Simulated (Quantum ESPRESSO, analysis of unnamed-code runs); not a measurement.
# Vibrations at N_Cl in AlClO (Pmmn) from displaced atoms (Quantum ESPRESSO)

Aim: the highest vibrational modes at N_Cl in AlClO (Pmmn), charge −2, from forces under small displacements. Model: a cell of 48 host atoms with 1 Cl taken out and 1 N put in.

Main program and level: Quantum ESPRESSO 7.5; Quantum ESPRESSO plane-wave DFT, PBEsol, GBRV 1.5 PBEsol potentials; relaxation and finite-displacement force constants of a defect supercell.

## Step 1: Set-up

The cell holds 48 atoms: 16 Al, 15 Cl, 16 O and 1 N. Cell: a = 9.618 Å, b = 9.618 Å, c = 8.298 Å, α = 90.0°, β = 90.0°, γ = 81.5°. It derives from AlClO. Nearest the centre at fractional (0.500, 0.500, 0.699): N41 at 0.25 Å, Al25 at 2.26 Å, Al14 at 2.29 Å, O47 at 2.89 Å, Cl30 at 3.12 Å, Cl18 at 3.15 Å, O22 at 3.18 Å, O45 at 3.20 Å. The cell carries charge −2.

The host's cell was relaxed beforehand at this level; the supercell's shortest repeat is 8.3 Å, and it is sampled at the zone centre.

## Step 2: Relaxation

Harmonic modes want a structure without forces; the start is slightly displaced and has no symmetry.

File pw.in:

```
&CONTROL
  calculation = 'relax'
  prefix = 'pwscf'
  outdir = './tmp'
  pseudo_dir = './pseudo'
  tprnfor = .true.
  disk_io = 'low'
  nstep = 90
  forc_conv_thr = 0.00047
  etot_conv_thr = 0.0001
/
&SYSTEM
  ibrav = 0
  nat = 48
  ntyp = 4
  ecutwfc = 45
  ecutrho = 360
  nbnd = 136
  occupations = 'smearing'
  smearing = 'fd'
  degauss = 0.00073499
  tot_charge = -2
  nosym = .true.
/
&ELECTRONS
  conv_thr = 5d-08
  electron_maxstep = 100
  mixing_beta = 0.5
/
&IONS
  ion_dynamics = 'bfgs'
/
ATOMIC_SPECIES
Al    26.9815 al_pbesol_v1.uspp.F.UPF
Cl    35.4500 cl_pbesol_v1.4.uspp.F.UPF
O     15.9990 o_pbesol_v1.2.uspp.F.UPF
N     14.0070 n_pbesol_v1.2.uspp.F.UPF
CELL_PARAMETERS angstrom
   6.2809274982    7.2839431068    0.0000000000
  -6.2809274982    7.2839431068    0.0000000000
   0.0000000000    0.0000000000    8.2984808296
ATOMIC_POSITIONS angstrom
Al    -1.5496186305    3.6462650190    7.4443371063
Al     1.5643003422    3.6312148797    7.4641406908
Al    -0.0013964997    1.8084606960    0.8450933683
Al    -0.0077044437    5.4756572859    0.8086456993
Cl     0.0002994676   -0.0059252986    5.8049807523
Cl     0.0099640604    3.6464522430    5.7979360187
Cl    -1.5498785107    1.8191278333    2.5037790946
Cl     1.5877559359    1.8112322549    2.5044450202
O     -1.5813701947    1.8316123691    7.9302399595
O      1.5577253863    1.8136955517    7.9209269859
O     -0.0090251162   -0.0204566744    0.3778990259
O     -0.0125411071    3.6457151241    0.3923771895
Al    -4.7067496333    7.2830147047    7.4784619102
Al    -1.6182080816    7.4267380885    7.4051666585
Al    -3.1195209524    5.4613994746    0.8216048436
Al    -3.1382130077    9.1101867450    0.8236483006
Cl    -3.1260217322    3.6428369164    5.7888460129
Cl    -3.1529088417    7.3047119565    5.8094496009
Cl    -4.6881220824    5.4425192441    2.4916556524
Cl    -1.5810867261    5.4571054605    2.5156117183
O     -4.6968418828    5.4494291978    7.9470045549
O     -1.5667046320    5.4760018860    7.8932476609
O     -3.1313317737    3.6474220024    0.3580897868
O     -3.1153681236    7.2719643944    0.3776561774
Al     1.4453494904    7.2306493605    7.5311097240
Al     4.7465421507    7.2765288325    7.4767051494
Al     3.1482251310    5.4540467682    0.8324929994
Al     3.1232043646    9.1040447551    0.7852837350
Cl     3.1280962142    3.6396498787    5.7974911955
Cl     3.1243318240    7.2906256318    5.8103660747
Cl     1.5645407468    5.4552172770    2.4976581190
Cl     4.7172248249    5.4479747206    2.4775087196
O      1.5656582129    5.4264468564    7.9024181876
O      4.7171044708    5.4596018637    7.9238982195
O      3.1521847395    3.6306055470    0.3879931389
O      3.1346656902    7.2739596782    0.3810609643
Al    -1.5358991084   10.9409540252    7.4854873791
Al     1.5648677567   10.9293974099    7.4743607695
Al     0.0111272418    9.0996904902    0.8209321455
Al     0.0082303228   12.7549976899    0.8235250922
N      0.2252633096    7.3146273161    5.9026528022
Cl    -0.0041422561   10.9426698493    5.7799718186
Cl    -1.5406703022    9.1285748959    2.4891454896
Cl     1.5873547584    9.0840689847    2.4886585926
O     -1.5673147026    9.1181070854    7.9049723436
O      1.5692940254    9.1099903721    7.9213254095
O      0.0040619149    7.2754442920    0.3925061458
O      0.0050063178   10.9445701192    0.4048201162
K_POINTS gamma
```

Command:

```sh
$ OMP_NUM_THREADS=1 mpirun -n 4 pw.x -in pw.in > pw.out
```

Output:

```text
[shortened: banners, details of potentials and solvers, and blank lines are left out]
     gamma-point specific algorithms are used
     bravais-lattice index     =            0
     lattice parameter (alat)  =      18.1754  a.u.
     unit-cell volume          =    5124.0755 (a.u.)^3
     number of atoms/cell      =           48
     number of atomic types    =            4
     number of electrons       =       256.00
     number of Kohn-Sham states=          136
     kinetic-energy cutoff     =      45.0000  Ry
     charge density cutoff     =     360.0000  Ry
     scf convergence threshold =      5.0E-08
     mixing beta               =       0.5000
     number of iterations used =            8  plain     mixing
     energy convergence thresh.=      1.0E-04
     force convergence thresh. =      4.7E-04
     Exchange-correlation= SLA  PW   PSX  PSC
                           (   1   4  10   8   0   0   0)
     nstep                     =           90
     crystal axes: (cart. coord. in units of alat)
               a(1) = (   0.653039   0.757324   0.000000 )
               a(2) = (  -0.653039   0.757324   0.000000 )
               a(3) = (   0.000000   0.000000   0.862808 )
     PseudoPot. # 1 for Al read from file:
     al_pbesol_v1.uspp.F.UPF
     Pseudo is Ultrasoft + core correction, Zval =  3.0
[...]
PseudoPot. # 2 for Cl read from file:
     cl_pbesol_v1.4.uspp.F.UPF
     Pseudo is Ultrasoft + core correction, Zval =  7.0
[...]
PseudoPot. # 3 for O  read from file:
     o_pbesol_v1.2.uspp.F.UPF
     Pseudo is Ultrasoft + core correction, Zval =  6.0
[...]
PseudoPot. # 4 for N  read from file:
     n_pbesol_v1.2.uspp.F.UPF
     Pseudo is Ultrasoft + core correction, Zval =  5.0
     atomic species   valence    mass     pseudopotential
     Al                3.00    26.98150     Al( 1.00)
     Cl                7.00    35.45000     Cl( 1.00)
     O                 6.00    15.99900     O ( 1.00)
     N                 5.00    14.00700     N ( 1.00)
     No symmetry found
     site n.     atom                  positions (alat units)
         1        Al     tau(   1) = (  -0.1611166   0.3791085   0.7740007  )
         2        Al     tau(   2) = (   0.1626430   0.3775438   0.7760597  )
         3        Al     tau(   3) = (  -0.0001452   0.1880288   0.0878658  )
         4        Al     tau(   4) = (  -0.0008010   0.5693136   0.0840763  )
[...]
number of k points=     1  Fermi-Dirac smearing, width (Ry)=  0.0007
                       cart. coord. in units 2pi/alat
        k(    1) = (   0.0000000   0.0000000   0.0000000), wk =   2.0000000
     Dense  grid:   295524 G-vectors     FFT dimensions: ( 120, 120,  96)
     Smooth grid:   104520 G-vectors     FFT dimensions: (  80,  80,  72)
     starting charge     253.9622, renormalised to     256.0000
     Self-consistent Calculation
     iteration #  1     ecut=    45.00 Ry     beta= 0.50
     total energy              =   -1142.53075542 Ry
     estimated scf accuracy    <       7.04692559 Ry
     iteration #  2     ecut=    45.00 Ry     beta= 0.50
     total energy              =   -1141.93060860 Ry
     estimated scf accuracy    <      14.39756716 Ry
     iteration #  3     ecut=    45.00 Ry     beta= 0.50
     total energy              =   -1145.01744696 Ry
     estimated scf accuracy    <       2.57509741 Ry
[...]
c_bands:  2 eigenvalues not converged
[...]
[... 195 further cycles ...]
[...]
estimated scf accuracy    <       0.00000002 Ry
     iteration #  5     ecut=    45.00 Ry     beta= 0.50
     total energy              =   -1145.29706635 Ry
     estimated scf accuracy    <          3.8E-09 Ry
     iteration #  6     ecut=    45.00 Ry     beta= 0.50
     total energy              =   -1145.29706635 Ry
     estimated scf accuracy    <          1.1E-09 Ry
     iteration #  7     ecut=    45.00 Ry     beta= 0.50
     End of self-consistent calculation
          k = 0.0000 0.0000 0.0000 ( 13075 PWs)   bands (ev):
   -16.0698 -15.4522 -15.3735 -15.2244 -15.1020 -14.7355 -14.6463 -14.5213
   -14.4533 -14.3541 -14.1683 -13.9367 -13.8533 -13.6623 -13.6538 -13.2461
   -11.1084 -11.0066 -10.9039 -10.8967 -10.7873 -10.6971 -10.6214 -10.6015
   -10.5829 -10.5738 -10.5007 -10.3708 -10.2806 -10.2294 -10.1139  -5.8308
[...]
the Fermi energy is     7.0583 ev
!    total energy              =   -1145.29706635 Ry
     estimated scf accuracy    <          5.7E-11 Ry
     smearing contrib. (-TS)   =       0.00000000 Ry
     internal energy E=F+TS    =   -1145.29706635 Ry
     The total energy is F=E-TS. E is the sum of the following terms:
     one-electron contribution =    -667.98530390 Ry
     hartree contribution      =     464.65666267 Ry
     xc contribution           =    -334.34589419 Ry
     ewald contribution        =    -607.62253094 Ry
     convergence has been achieved in   7 iterations
     Forces acting on atoms (cartesian axes, Ry/au):
     atom    1 type  1   force =    -0.00019800   -0.00006377    0.00031420
     atom    2 type  1   force =    -0.00004070   -0.00024755    0.00008591
     atom    3 type  1   force =     0.00000823   -0.00000370    0.00038936
     atom    4 type  1   force =    -0.00033331   -0.00018435   -0.00028788
[...]
Total force =     0.002269     Total SCF correction =     0.000010
     Energy error            =      1.4E-05 Ry
     Gradient error          =      5.1E-04 Ry/Bohr
     number of scf cycles    =  26
     number of bfgs steps    =  25
     energy             old  =   -1145.2970523943 Ry
     energy             new  =   -1145.2970663486 Ry
     CASE: energy            _new < energy            _old
     new trust radius        =       0.0024429507 bohr
     new conv_thr            =       0.0000000005 Ry
ATOMIC_POSITIONS (angstrom)
Al              -1.5659207061        3.6922363168        7.4975954262
Al               1.5769382388        3.6908417379        7.4972053044
Al               0.0049639855        1.8557886242        0.8094462036
Al               0.0065686463        5.5354217165        0.8188740399
[...]
Self-consistent Calculation
     iteration #  1     ecut=    45.00 Ry     beta= 0.50
     total energy              =   -1145.29707285 Ry
     estimated scf accuracy    <       0.00000329 Ry
     iteration #  2     ecut=    45.00 Ry     beta= 0.50
     total energy              =   -1145.29707333 Ry
     estimated scf accuracy    <       0.00000036 Ry
     iteration #  3     ecut=    45.00 Ry     beta= 0.50
     total energy              =   -1145.29707339 Ry
     estimated scf accuracy    <       0.00000005 Ry
     iteration #  4     ecut=    45.00 Ry     beta= 0.50
     total energy              =   -1145.29707340 Ry
     estimated scf accuracy    <          5.7E-09 Ry
     iteration #  5     ecut=    45.00 Ry     beta= 0.50
     total energy              =   -1145.29707340 Ry
     estimated scf accuracy    <          7.3E-10 Ry
     iteration #  6     ecut=    45.00 Ry     beta= 0.50
     End of self-consistent calculation
          k = 0.0000 0.0000 0.0000 ( 13075 PWs)   bands (ev):
   -16.0690 -15.4521 -15.3732 -15.2235 -15.1011 -14.7359 -14.6460 -14.5217
   -14.4541 -14.3539 -14.1668 -13.9368 -13.8534 -13.6630 -13.6534 -13.2468
   -11.1082 -11.0056 -10.9029 -10.9004 -10.7869 -10.6964 -10.6204 -10.6006
   -10.5823 -10.5732 -10.5025 -10.3713 -10.2799 -10.2312 -10.1130  -5.8323
[...]
the Fermi energy is     7.0579 ev
!    total energy              =   -1145.29707340 Ry
     estimated scf accuracy    <          1.7E-10 Ry
     smearing contrib. (-TS)   =       0.00000000 Ry
     internal energy E=F+TS    =   -1145.29707340 Ry
     The total energy is F=E-TS. E is the sum of the following terms:
     one-electron contribution =    -668.00133594 Ry
     hartree contribution      =     464.66514415 Ry
     xc contribution           =    -334.34592797 Ry
     ewald contribution        =    -607.61495363 Ry
     convergence has been achieved in   6 iterations
     Forces acting on atoms (cartesian axes, Ry/au):
     atom    1 type  1   force =    -0.00011190   -0.00018696    0.00019815
     atom    2 type  1   force =     0.00008169   -0.00027857    0.00011512
     atom    3 type  1   force =    -0.00009049   -0.00000173    0.00030840
     atom    4 type  1   force =    -0.00025251   -0.00005347   -0.00016737
[...]
Total force =     0.001692     Total SCF correction =     0.000017
     Energy error            =      7.0E-06 Ry
     Gradient error          =      4.6E-04 Ry/Bohr
     bfgs converged in  27 scf cycles and  26 bfgs steps
     (criteria: energy <  1.0E-04 Ry, force <  4.7E-04 Ry/Bohr)
     End of BFGS Geometry Optimization
     Final energy             =   -1145.2970733981 Ry
Begin final coordinates
ATOMIC_POSITIONS (angstrom)
Al              -1.5659207061        3.6922363168        7.4975954262
Al               1.5769382388        3.6908417379        7.4972053044
Al               0.0049639855        1.8557886242        0.8094462036
Al               0.0065686463        5.5354217165        0.8188740399
[...]
End final coordinates
   JOB DONE.
```

Run time: 8.6 min. Hardware: 4 MPI ranks of Arm Neoverse V2, shared host; peak memory 1.6 GiB; 34 min of CPU time.

The steps of the relaxation (22 of 27):

| step | energy less that of the first step (eV) |
| --- | --- |
| 0 | 0.0000 |
| 1 | -1.9276 |
| 2 | -3.2780 |
| 4 | -3.9749 |
| 5 | -4.0623 |
| 6 | -4.1281 |
| 7 | -4.1642 |
| 9 | -4.2152 |
| 10 | -4.2319 |
| 11 | -4.2453 |
| 12 | -4.2564 |
| 14 | -4.2706 |
| 15 | -4.2753 |
| 16 | -4.2792 |
| 17 | -4.2826 |
| 19 | -4.2875 |
| 20 | -4.2890 |
| 21 | -4.2899 |
| 22 | -4.2905 |
| 24 | -4.2913 |
| 25 | -4.2915 |
| 26 | -4.2916 |

The atoms that moved most (Å):

| atom | dx | dy | dz | length |
| --- | --- | --- | --- | --- |
| Al14 | 0.318 | -0.143 | -0.310 | 0.466 |
| Al25 | -0.133 | 0.054 | -0.432 | 0.456 |
| O24 | -0.228 | 0.013 | 0.128 | 0.262 |
| O36 | 0.216 | 0.011 | 0.120 | 0.247 |
| N41 | -0.218 | -0.031 | 0.048 | 0.225 |
| O47 | 0.005 | 0.009 | 0.121 | 0.122 |
| O33 | 0.060 | 0.082 | 0.017 | 0.103 |
| Cl30 | 0.095 | -0.005 | -0.007 | 0.095 |

From the first step to the last the energy fell by 4.292 eV, and the largest move was 0.47 Å (Al14).

## Step 3: Displaced atoms

Forces at +u and −u give one row of force constants by a central difference; the threshold is tighter, since small differences of forces are read.

3 atoms, the light atom and those nearest to it (Al14, Al25 and N41) are moved by ±0.015 Å along x, y and z, one at a time: 18 runs. The first:

File pw.in:

```
&CONTROL
  calculation = 'scf'
  prefix = 'pwscf'
  outdir = './tmp'
  pseudo_dir = './pseudo'
  tprnfor = .true.
  disk_io = 'low'
/
&SYSTEM
  ibrav = 0
  nat = 48
  ntyp = 4
  ecutwfc = 45
  ecutrho = 360
  nbnd = 136
  occupations = 'smearing'
  smearing = 'fd'
  degauss = 0.00073499
  tot_charge = -2
  nosym = .true.
/
&ELECTRONS
  conv_thr = 1d-09
  electron_maxstep = 100
  mixing_beta = 0.5
  startingpot = 'file'
  startingwfc = 'file'
/
ATOMIC_SPECIES
Al    26.9815 al_pbesol_v1.uspp.F.UPF
Cl    35.4500 cl_pbesol_v1.4.uspp.F.UPF
O     15.9990 o_pbesol_v1.2.uspp.F.UPF
N     14.0070 n_pbesol_v1.2.uspp.F.UPF
CELL_PARAMETERS angstrom
   6.2809274982    7.2839431068    0.0000000000
  -6.2809274982    7.2839431068    0.0000000000
   0.0000000000    0.0000000000    8.2984808296
ATOMIC_POSITIONS angstrom
Al    -1.5659207061    3.6922363168    7.4975954262
Al     1.5769382388    3.6908417379    7.4972053044
[... 11 atom lines left out ...]
Al    -1.2853182081    7.2842258572    7.0953752720
[... 7 atom lines left out ...]
O     -1.6140924115    5.5114990154    7.9213019329
[... 2 atom lines left out ...]
Al     1.3123786020    7.2851116113    7.0986285104
[... 15 atom lines left out ...]
N      0.0072403079    7.2832857707    5.9504273506
[... 3 atom lines left out ...]
O     -1.6133815154    9.0581163987    7.9206244987
[... 1 atom line left out ...]
O      0.0093963434    7.2847949889    0.5138654748
O      0.0047261754   10.8682338399    0.3942989595
K_POINTS gamma
```

Output:

```text
[shortened: banners, details of potentials and solvers, and blank lines are left out]
[banner, memory and clock lines left out]
     gamma-point specific algorithms are used
     bravais-lattice index     =            0
     lattice parameter (alat)  =      18.1754  a.u.
     unit-cell volume          =    5124.0755 (a.u.)^3
     number of atoms/cell      =           48
     number of atomic types    =            4
     number of electrons       =       256.00
     number of Kohn-Sham states=          136
     kinetic-energy cutoff     =      45.0000  Ry
     charge density cutoff     =     360.0000  Ry
     scf convergence threshold =      1.0E-09
     mixing beta               =       0.5000
     number of iterations used =            8  plain     mixing
     Exchange-correlation= SLA  PW   PSX  PSC
                           (   1   4  10   8   0   0   0)
     crystal axes: (cart. coord. in units of alat)
               a(1) = (   0.653039   0.757324   0.000000 )
[...]
The initial density is read from file :
     ./tmp/pwscf.save/charge-density
     Self-consistent Calculation
     iteration #  1     ecut=    45.00 Ry     beta= 0.50
     total energy              =   -1145.29659079 Ry
     estimated scf accuracy    <       0.00082758 Ry
     iteration #  2     ecut=    45.00 Ry     beta= 0.50
[...]
total energy              =   -1145.29687258 Ry
     estimated scf accuracy    <          3.5E-09 Ry
     iteration #  8     ecut=    45.00 Ry     beta= 0.50
[...]
k = 0.0000 0.0000 0.0000 ( 13075 PWs)   bands (ev):
   -16.0670 -15.4511 -15.3724 -15.2243 -15.0955 -14.7349 -14.6455 -14.5305
[...]
the Fermi energy is     7.0611 ev
!    total energy              =   -1145.29687258 Ry
     estimated scf accuracy    <          6.1E-10 Ry
[...]
convergence has been achieved in   8 iterations
     Forces acting on atoms (cartesian axes, Ry/au):
     atom    1 type  1   force =    -0.00016976   -0.00007158    0.00024749
[...]
Total force =     0.019586     Total SCF correction =     0.000070
```

It took 20 s on 4 MPI ranks; peak memory 1.4 GiB.

Force on N41 when it is itself moved (eV/Å):

| move | Fx | Fy | Fz |
| --- | --- | --- | --- |
| −x | 0.4687 | 0.0027 | -0.0199 |
| +x | -0.4776 | 0.0024 | -0.0197 |
| −y | -0.0044 | 0.0432 | -0.0052 |
| +y | -0.0046 | -0.0381 | -0.0059 |
| −z | -0.0046 | 0.0029 | 0.3222 |
| +z | -0.0044 | 0.0023 | -0.3471 |

The 18 runs took 6.2 min together.

## Step 4: The modes

The force constants among the moved atoms are symmetrised, corrected on the diagonal by the sum over all atoms, weighted by the masses and diagonalised.

Frequencies (cm⁻¹): 195, 219, 260, 269, 303, 338, 430, 817, 918.

The highest, neighbours within 1.3 cm⁻¹ together:

| mode (cm⁻¹) | modes | mostly on | share |
| --- | --- | --- | --- |
| 918 | 1 | N41 | 0.71 |
| 817 | 1 | N41 | 0.58 |
| 430 | 1 | 2 Al atoms | 0.86 |
| 338 | 1 | 2 Al atoms | 0.81 |
| 303 | 1 | 2 Al atoms | 1.00 |
| 269 | 1 | 2 Al atoms | 0.72 |
| 260 | 1 | 2 Al atoms | 0.99 |
| 219 | 1 | 2 Al atoms | 0.72 |

With one mass changed (modes that lie mostly on that atom and can be followed):

| atom | new mass (u) | mode (cm⁻¹) | with the new mass (cm⁻¹) | old over new |
| --- | --- | --- | --- | --- |
| N41 | 15.000 | 918 | 896 | 1.024 |
| N41 | 15.000 | 817 | 801 | 1.020 |
| N41 | 15.000 | 195 | 190 | 1.028 |

## Step 5: Outcome

* atoms displaced: 3
* highest modes: 918, 817, 430, 338 cm⁻¹
* highest mode lies on: N41, share 0.71

The highest mode lies at 918 cm⁻¹, with a share of 0.71 on N41. In the relaxed cell the nearest neighbours of N41 are Al14 at 1.74 Å, Al25 at 1.74 Å and O47 at 2.86 Å. A mass of 15.00 u on N41 moves the 918 cm⁻¹ mode to 896 cm⁻¹, a ratio of 1.024 against 1.035 for the atom alone on a fixed wall. The host's spectrum isn't part of this session; modes inside it are discrete here only because the other atoms are held. The runs told in this session's steps took 15 min of wall time together, on 4 MPI ranks. Limits: harmonic modes at zero temperature, one cell at the zone centre, and PBEsol's own bond lengths, which move frequencies by a few per cent; hydrogen in a bridge or a short hydrogen bond is strongly anharmonic, and modes on the outer displaced atoms depend on the cut.

[Logs are printed without paths, hosts, clocks, repeated set-up lines and the standing remarks that a program may print on its own settings, such as how far it seeks lower states.]

[Hosts, paths, dates, database ids (printed as entryN), source tags and the programs' standing remarks are cut or masked in the printed files.]
